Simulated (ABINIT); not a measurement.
# How the form of the self-energy moves the gap of TlBr (Pm-3m)

Aim: compare treatments of exchange, screening and correlation for the gap of TlBr (Pm-3m).

Main program and level: ABINIT 10.8.3; PBE and many-body steps on it, plane waves.

Most raw output is cut from this account.

### Step 1. The structure

The structure is cubic, space group Pm-3m (No. 221). Conventional cell: a = 3.980 Å, b = 3.980 Å, c = 3.980 Å, α = 90.00°, β = 90.00°, γ = 90.00°. Nearest to Tl lie 8 Br at 3.45 Å. Nearest to Br lie 8 Tl at 3.45 Å. Farther neighbours and most contacts between anions are not listed.

The cell and positions come from the Crystallography Open Database and are kept as given unless a step says otherwise. Spin-orbit coupling is left out unless a step names it.

### Step 2. Empty states on the mesh, 4×4×4 mesh, 289 bands

This step: ABINIT 10.8.3; DFT, PBE, plane waves, norm-conserving pseudopotentials.

The sums over transitions need many empty states on a uniform mesh; this step solves for them.

File run.abi:

```
acell 3*1.0 Angstrom
rprim 
  3.980000000000 0.000000000000 0.000000000000
  0.000000000000 3.980000000000 0.000000000000
  0.000000000000 0.000000000000 3.980000000000
ntypat 2
znucl 81 35
natom 2
typat 1 2
xred 
  0.000000000000 0.000000000000 0.000000000000
  0.500000000000 0.500000000000 0.500000000000
pp_dirpath "pseudos"
pseudos "Tl.upf, Br.upf"
ecut 34
ngkpt 4 4 4
nshiftk 1
shiftk 0 0 0
kptopt 1
chksymbreak 0
irdden 1
istwfk *1
nband 289
prtvol 0
optdriver 6
gwr_task "HDIAGO"
paral_kgb 0
occopt 1
indata_prefix "in"
outdata_prefix "out"
tmpdata_prefix "tmp"
```

Run with:

```bash
$ OMP_NUM_THREADS=1 mpirun -n 4 abinit run.abi > log
```

Run time: 2.3 min. Hardware: 4 MPI ranks of Arm Neoverse V1, shared host; peak memory 3.7 GiB; 9.2 min of CPU time.

Numbers from this step:

- gap: 1.862 eV
- k of the valence top: 0.5, 0, 0
- k of the conduction bottom: 0.5, 0, 0
- least direct gap: 1.862 eV
- k points computed: 10
- lowest point of the top converged band, above the valence top: 135.0814 eV

On this mesh the gap is 1.862 eV.

The density comes from a self-consistent run that is not shown.

### Step 3. Screening, 4×4×4 mesh, 281 bands, screening to 228.6 eV

The RPA dielectric matrix is built and inverted for each q.

This step: RPA screening on PBE, plane waves, norm-conserving pseudopotentials.

run.abi, as its differences from that of step 2:

```diff
@@ -20,10 +20,11 @@
 chksymbreak 0
-irdden 1
 istwfk *1
-nband 289
-prtvol 0
-optdriver 6
-gwr_task "HDIAGO"
-paral_kgb 0
 occopt 1
+irdwfk 1
+optdriver 3
+nband 281
+ecuteps 8.4
+inclvkb 2
+awtr 1
+symchi 1
 indata_prefix "in"
```

It took 6.2 min on 4 MPI ranks; peak memory 2.1 GiB; 25 min of CPU time.

Numbers from this step:

```yaml
eps_infinity_with_local_fields_on_this_mesh_along_the_program_s_q_direction: 6.526
the_same_without_local_fields: 7.551
plasma_frequency: 28.83 eV
plane_waves_in_the_screening_matrix: 485
```

Local fields lower ε∞ by 14 %. On a Γ-centred mesh this coarse the value itself is usually too large, while a short band sum pulls it down.

### Step 4. G0W0, Godby-Needs plasmon pole

The self-energy is evaluated for the states that the input lists, and the levels follow from it, in one-shot runs by the linearised quasiparticle equation.

This step: G0W0 on PBE, plane waves, norm-conserving pseudopotentials.

run.abi, as its differences from that of step 3:

```diff
@@ -23,8 +23,17 @@
 irdwfk 1
-optdriver 3
+optdriver 4
 nband 281
+gwcalctyp 0
+ecutsigx 34
+symsigma 1
+nkptgw 2
+kptgw 
+  0.5000000000 0.0000000000 0.0000000000
+  0.0000000000 0.0000000000 0.0000000000
+bdgw 
+  17 22
+  17 21
 ecuteps 8.4
-inclvkb 2
-awtr 1
-symchi 1
+irdscr 1
+ppmodel 1
 indata_prefix "in"
```

Wall time 2.1 min (4 MPI ranks); peak memory 2.3 GiB.

Numbers from this step:

```yaml
g0w0_gap_on_the_points_computed: 3.521 eV
starting_gap_on_the_mesh: 1.862 eV
k_of_the_valence_top: 0.5, 0, 0
k_of_the_conduction_bottom: 0.5, 0, 0
z_at_the_valence_top: 0.807
z_at_the_conduction_bottom: 0.832
least_direct_g0w0_gap_on_the_computed_points: 3.521 eV
```

The gap on the mesh goes from 1.86 eV to 3.52 eV, a correction of +1.66 eV.

### Step 5. G0W0, Hybertsen-Louie plasmon pole

run.abi, as its differences from that of step 4:

```diff
@@ -37,3 +37,3 @@
 irdscr 1
-ppmodel 1
+ppmodel 2
 indata_prefix "in"
```

Wall time 2 min (4 MPI ranks); peak memory 2.2 GiB.

Numbers from this step:

```yaml
g0w0_gap_on_the_points_computed: 3.629 eV
starting_gap_on_the_mesh: 1.862 eV
k_of_the_valence_top: 0.5, 0, 0
k_of_the_conduction_bottom: 0.5, 0, 0
z_at_the_valence_top: 0.863
z_at_the_conduction_bottom: 0.879
least_direct_g0w0_gap_on_the_computed_points: 3.629 eV
```

Against G0W0 in ABINIT (4×4×4 mesh, 281 bands, screening to 228.6 eV, Godby-Needs plasmon pole), the gap moves by +0.108 eV.

### Step 6. G0W0, von der Linden-Horsch plasmon pole

run.abi, as its differences from that of step 5:

```diff
@@ -37,3 +37,3 @@
 irdscr 1
-ppmodel 2
+ppmodel 3
 indata_prefix "in"
```

The job ended after 41 s (4 MPI ranks; peak memory 2 GiB).

Numbers from this step:

- G0W0 gap on the points computed: 3.624 eV
- starting gap on the mesh: 1.862 eV
- k of the valence top: 0.5, 0, 0
- k of the conduction bottom: 0.5, 0, 0
- least direct G0W0 gap on the computed points: 3.624 eV

Against G0W0 in ABINIT (4×4×4 mesh, 281 bands, screening to 228.6 eV, Godby-Needs plasmon pole), the gap moves by +0.103 eV.

### Step 7. G0W0, Engel-Farid plasmon pole

run.abi, as its differences from that of step 6:

```diff
@@ -37,3 +37,3 @@
 irdscr 1
-ppmodel 3
+ppmodel 4
 indata_prefix "in"
```

Run time: 41 s. Hardware: 4 MPI ranks; peak memory 2 GiB; 2.7 min of CPU time.

Numbers from this step:

```
G0W0 gap on the points computed              : 3.538 eV
starting gap on the mesh                     : 1.862 eV
k of the valence top                         : 0.5, 0, 0
k of the conduction bottom                   : 0.5, 0, 0
least direct G0W0 gap on the computed points : 3.538 eV
```

Against G0W0 in ABINIT (4×4×4 mesh, 281 bands, screening to 228.6 eV, Godby-Needs plasmon pole), the gap moves by +0.017 eV.

### Step 8. One-shot Hartree-Fock

This step: one-shot Hartree-Fock on PBE, plane waves, norm-conserving pseudopotentials.

run.abi, as its differences from that of step 7:

```diff
@@ -24,4 +24,4 @@
 optdriver 4
-nband 281
-gwcalctyp 0
+nband 23
+gwcalctyp 5
 ecutsigx 34
@@ -35,5 +35,4 @@
   17 21
-ecuteps 8.4
-irdscr 1
-ppmodel 4
+ixc_sigma 40
+fftgw 31
 indata_prefix "in"
```

Elapsed: 3.6 s, on 4 MPI ranks; peak memory 0.67 GiB; 14 s of CPU time.

Numbers from this step:

| Quantity | Value |
| --- | --- |
| quasiparticle gap on the points computed | 8.583 eV |
| starting gap on the mesh | 1.862 eV |
| k of the valence top | 0.5, 0, 0 |
| k of the conduction bottom | 0.5, 0, 0 |
| least direct quasiparticle gap on the computed points | 8.583 eV |

Against G0W0 in ABINIT (4×4×4 mesh, 281 bands, screening to 228.6 eV, Godby-Needs plasmon pole), the gap moves by +5.062 eV.

### Step 9. Screening, 4×4×4 mesh, 281 bands, screening to 228.6 eV

This step: RPA screening on PBE, plane waves, norm-conserving pseudopotentials.

run.abi, as its differences from that of step 8:

```diff
@@ -23,16 +23,11 @@
 irdwfk 1
-optdriver 4
-nband 23
-gwcalctyp 5
-ecutsigx 34
-symsigma 1
-nkptgw 2
-kptgw 
-  0.5000000000 0.0000000000 0.0000000000
-  0.0000000000 0.0000000000 0.0000000000
-bdgw 
-  17 22
-  17 21
-ixc_sigma 40
-fftgw 31
+optdriver 3
+nband 281
+ecuteps 8.4
+inclvkb 2
+awtr 1
+symchi 1
+gwcalctyp 1
+nfreqre 0
+nfreqim 16
 indata_prefix "in"
```

Elapsed: 32 min, on 4 MPI ranks; peak memory 2.3 GiB.

This step gave:

```yaml
eps_infinity_with_local_fields_on_this_mesh_along_the_program_s_q_direction: 6.526
the_same_without_local_fields: 7.551
plasma_frequency: 28.83 eV
plane_waves_in_the_screening_matrix: 485
```

### Step 10. G0W0, analytic continuation

This step: G0W0 on PBE, plane waves, norm-conserving pseudopotentials.

run.abi, as its differences from that of step 9:

```diff
@@ -23,11 +23,18 @@
 irdwfk 1
-optdriver 3
+optdriver 4
 nband 281
+gwcalctyp 1
+ecutsigx 34
+symsigma 1
+nkptgw 2
+kptgw 
+  0.5000000000 0.0000000000 0.0000000000
+  0.0000000000 0.0000000000 0.0000000000
+bdgw 
+  17 22
+  17 21
 ecuteps 8.4
-inclvkb 2
-awtr 1
-symchi 1
-gwcalctyp 1
-nfreqre 0
-nfreqim 16
+irdscr 1
+nomegasi 12
+omegasimax 25 eV
 indata_prefix "in"
```

Elapsed: 80 s, on 4 MPI ranks; peak memory 3.1 GiB.

Numbers from this step:

- G0W0 gap on the points computed: 3.368 eV
- starting gap on the mesh: 1.862 eV
- k of the valence top: 0.5, 0, 0
- k of the conduction bottom: 0.5, 0, 0
- least direct G0W0 gap on the computed points: 3.368 eV

Against G0W0 in ABINIT (4×4×4 mesh, 281 bands, screening to 228.6 eV, Godby-Needs plasmon pole), the gap moves by −0.153 eV.

### Step 11. Side by side

Times are wall times on 4 MPI ranks of Arm Neoverse V1, shared host, good to a factor of about two. A run's time includes the screening step that it read.

```tsv
run	mesh	bands	screening cutoff (eV)	DFT gap (eV)	gap on the mesh (eV)	direct (eV)	ε∞ used	time
G0W0, Godby-Needs plasmon pole	4×4×4	281	228.6	1.862	3.521	3.521	6.53	8.2 min
G0W0, Hybertsen-Louie plasmon pole	4×4×4	281	228.6	1.862	3.629	3.629	6.53	8.2 min
G0W0, von der Linden-Horsch plasmon pole	4×4×4	281	228.6	1.862	3.624	3.624	6.53	6.8 min
G0W0, Engel-Farid plasmon pole	4×4×4	281	228.6	1.862	3.538	3.538	6.53	6.8 min
one-shot Hartree-Fock	4×4×4	-	-	1.862	8.583	8.583	-	3.6 s
G0W0, analytic continuation	4×4×4	281	228.6	1.862	3.368	3.368	6.53	33 min
```

### Step 12. Summary of results

| Property | Result |
| --- | --- |
| G0W0, Godby-Needs plasmon pole | 3.521 eV |
| G0W0, Hybertsen-Louie plasmon pole | 3.629 eV |
| G0W0, von der Linden-Horsch plasmon pole | 3.624 eV |
| G0W0, Engel-Farid plasmon pole | 3.538 eV |
| one-shot Hartree-Fock | 8.583 eV |
| G0W0, analytic continuation | 3.368 eV |
| known limits | not at the basis limit; no spin-orbit coupling; coarse k mesh |

What this shows: G0W0, Hybertsen-Louie plasmon pole: +0.108 eV against G0W0, Godby-Needs plasmon pole. G0W0, von der Linden-Horsch plasmon pole: +0.103 eV against G0W0, Godby-Needs plasmon pole. G0W0, Engel-Farid plasmon pole: +0.017 eV against G0W0, Godby-Needs plasmon pole. One-shot Hartree-Fock: +5.062 eV against G0W0, Godby-Needs plasmon pole. G0W0, analytic continuation: −0.153 eV against G0W0, Godby-Needs plasmon pole. Bare exchange alone opens the gap to 8.58 eV; against G0W0, correlation takes back 5.06 eV. Bands and cutoff are finite, so the gap is not at the basis limit. The miss can reach some tenths of an eV and take either sign; the mesh is an error of its own. In the G0W0 runs levels were corrected at 2 k points alone, so a gap called «on the mesh» is the least over those, and an edge elsewhere would be missed. The 4×4×4 mesh is coarse for this cell, which bears on the long-range parts of exchange and screening. Where an edge is built on 6p states of lead, bismuth or thallium, scalar-relativistic gaps usually stand too wide, by a few tenths to over one eV. The many-body steps are scalar-relativistic: spin-orbit coupling is not in them.

[Paths, hosts, dates, memory and timing lines, banners, echoed tables and standing remarks are left out of the program output.]

[Logs are printed without paths, hosts, clocks, repeated set-up lines and the standing remarks that a program may print on its own settings, such as how far it seeks lower states.]

[Runs of the session that timed out or met a known fault of the program may be left out.]

[Hosts, paths, dates, database ids (printed as entryN), source tags and the programs' standing remarks are cut or masked in the printed files.]

[G0W0 gaps are taken among the corrected bands and points alone; a level outside them can change the order at an edge.]

[Where the unnamed code stands beside ABINIT at settings called matched, ABINIT's density can come from a denser mesh and the files from another edition; pairs whose starting gaps differed by over 0.03 eV were left out, so agreement reads better than it is.]
